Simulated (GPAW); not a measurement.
# Bootstrap long-range kernel and the in-plane dielectric function of litharge PbO

The refractive index of a crystal, and with it reflection losses and film thicknesses, is often computed in the random-phase approximation (RPA). The RPA omits the attraction between the excited electron and its hole. We ask how much a simple kernel that mimics this attraction raises the dielectric function of litharge, the tetragonal layered form of PbO, for a field in the plane of the layers. "Static" here means the electronic response with the nuclei held fixed.

## From the Dyson equation to a closed form

In Hartree atomic units, the response χ̄ without the long-range Coulomb term obeys

χ̄ = χ₀ + χ₀(v̄ + f_xc)χ̄

and the macroscopic dielectric function is

ε = 1 − v₀χ̄₀₀, with v₀ = 4π/q².

The quantities are matrices in the reciprocal-lattice vectors **G**. The first approximation is to let f_xc = −α/q² act on the head alone, the element with both **G** = 0. The heads then obey exactly

1/χ̄₀₀ = 1/χ̄₀₀(RPA) + α/q²

and, with χ̄₀₀ = −q²(ε − 1)/4π,

ε − 1 = (ε_RPA − 1) / [1 − (α/4π)(ε_RPA − 1)].

The bootstrap condition f_xc = ε⁻¹(0)/χ₀(0) fixes α. It is an ansatz, not a consequence of the Dyson equation. Let ε₀ = ε_IP(0) be the static constant of independent particles, without local fields, and write x = ε_RPA(0) − 1 and x₀ = ε₀ − 1. Then

α = 4π / [ε(0) x₀].

Inserting this at zero frequency gives a quadratic equation for ε = ε(0):

x₀ε² − (x + x₀ + xx₀)ε + x = 0.

The larger root is the physical one, since the other lies below 1. If we also set ε₀ ≈ ε_RPA, the equation shortens to (ε − 1)² = εx.

The same equation can be rearranged to show the rise directly:

ε − ε_RPA = (x/x₀)(1 − 1/ε).

For large ε the rise therefore tends to x/x₀, which is one unit only if ε₀ and ε_RPA are taken as equal.

## The numbers for litharge

The cell was measured by diffraction; starting structures of one or more of the runs came from the Crystallography Open Database.

| quantity | symbol | value | unit | origin |
| --- | --- | --- | --- | --- |
| origin of the cell | cell | measured (diffraction) | – | structure |
| k-point mesh of the calculation | k | 10×10×8 | – | setting of the run |
| cutoff for local fields | E_LF | 60 | eV | setting of the run |
| Lorentzian broadening of the spectrum | η | 0.1 | eV | setting of the run |
| least direct gap on the mesh, scissors shift included | E_g^dir | 3.174 | eV | computed [1] |
| scissors shift in both calculations | Δ | 1 | eV | chosen condition |
| static RPA dielectric constant with local fields | ε_RPA(0) | 5.667 | – | computed [2] |
| photon energy below the edge | E_b | 2.231 | eV | chosen condition |
| RPA ε₁ there | ε_RPA(E_b) | 6.505 | – | computed [2] |
| static constant without local fields (independent particles) | ε_IP(0) | 6.187 | – | computed [2] |

[1] Computed: GPAW 26.7.0, DFT, LDA, plane-wave PAW (GPAW data sets), scalar-relativistic, bands on a dense mesh at fixed density.

[2] Computed: GPAW 26.7.0, DFT, LDA, plane-wave PAW (GPAW data sets), scalar-relativistic, linear-response TDDFT, optical limit.

**Susceptibilities.** Subtracting 1 from each static constant gives

x = 5.667 − 1 = 4.667

x₀ = 6.187 − 1 = 5.187

**Short form, ε₀ ≈ ε_RPA.** With the root kept unrounded in the calculator,

ε⁽¹⁾(0) = 1 + 4.667/2 + √(4.667²/4 + 4.667) = 6.513

**Full quadratic.** The linear coefficient is

b = 4.667 + 5.187 + 4.667 × 5.187 = 34.06

and the larger root, again with the square root unrounded, is

ε(0) = [34.06 + √(34.06² − 4 × 4.667 × 5.187)] / (2 × 5.187) = 6.426

**Rise at zero frequency.**

δε = 6.426 − 5.667 = 0.759

**Strength of the kernel.**

α = 4π / (6.426 × 5.187) = 0.377

**Below the edge.** At 2.231 eV we keep the same α and use the real part of ε_RPA:

ε(E_b) = 1 + (6.505 − 1) / [1 − 0.377 × (6.505 − 1)/4π] = 1 + 5.505/0.8348 = 7.594

The rise there is 7.594 − 6.505 = 1.089. It exceeds the static rise because the kernel acts on a larger susceptibility. With absorption neglected, the refractive index is

n(E_b) = √7.594 = 2.756

**Condition for a bound exciton.** The denominator vanishes when ε_RPA reaches

ε_c = 1 + 4π/0.377 = 34.3

The RPA value at 2.231 eV is far below this. At a three-dimensional band edge ε_RPA stays finite, so we expect no bound exciton from so weak a kernel; this is argued, not shown by a spectrum.

| quantity | model | reference value | unit | model less reference |
| --- | --- | --- | --- | --- |
| static constant, against the full matrix solution with the kernel on all reciprocal-lattice vectors | 6.426 | 6.439 (a) | – | −0.013 (−0.2 %) |
| static constant with ε₀ ≈ ε_RPA, same reference | 6.513 | 6.439 (a) | – | +0.074 (+1.1 %) |
| rise over the RPA | 0.759 | 0.772 (a) | – | −0.013 (−1.7 %) |
| ε₁ below the edge | 7.594 | 7.609 (a) | – | −0.015 (−0.2 %) |

(a) Full calculation, as in [2].

## Sensitivity and limits

The formula for the rise shows what matters. An error in ε_RPA, from the LDA bands or from the chosen scissors shift of 1 eV, passes almost one to one into ε(0). It hardly changes the rise, provided x/x₀ stays the same: a ten per cent change in ε moves the rise by only about 0.01 to 0.02. The figure of 0.759 is thus much less sensitive to the gap than the dielectric constant itself. By the same token, it carries little information about the particular electron–hole attraction in PbO.

The edge meant here is the least direct gap of the calculation, 3.174 eV. Litharge has an indirect gap, and its red colour shows that the real crystal absorbs some green light, near the photon energy chosen. That absorption needs phonons and is absent from this calculation of vertical transitions. Nor can one static α produce a series of bound states, so the model is unsuited to the fine structure of an exciton spectrum.

## What the agreement says about litharge

The kernel raises the in-plane dielectric function by 0.759 at zero frequency, about 13 %, and by 1.089 at 2.231 eV, about 17 %. The reference is a matrix solution with the same kind of kernel on all reciprocal-lattice vectors. It tests the closed form, not the bootstrap condition against nature.

The static estimate is low by 0.013, more than the rounding of the inputs explains. The sign and size point to the kernel elements left out. If these have the form −α/|**q** + **G**|², they weaken the Coulomb interaction behind the local fields by the fraction α/4π, about 3 %. Local fields lower the static constant by 6.187 − 5.667 = 0.520, so this weakening should give back one or two hundredths. The small deficit at 2.231 eV has the same sign and a similar size, as the same cause would give.

For a field in the layers, then, local fields are a modest correction, about a tenth of the independent-particle susceptibility. That is weak enough for the head of the kernel to suffice, but not for ε₀ and ε_RPA to be interchanged: the short form makes α too large and overshoots the reference by 0.074.

Measured cost of this study's runs, whether or not they are used above (GPAW, LDA, PbO, 4 atoms, cutoff 450 eV), all on 1 thread of Intel Xeon Platinum 8259CL at 2.50GHz (Skylake/Cascade Lake), shared host:

| run | k-mesh | local-field cutoff | runs | wall time |
| --- | --- | --- | --- | --- |
| SCF | 6×6×5 | – | 1 | 17 s |
| states at fixed density | 10×10×8 | – | 1 | 3.6 min |
| dielectric function | 10×10×8 | 60 eV | 2 | 38 to 41 s each |

Each time is that of one step. Some steps read the files of earlier runs, which need not all be listed here.
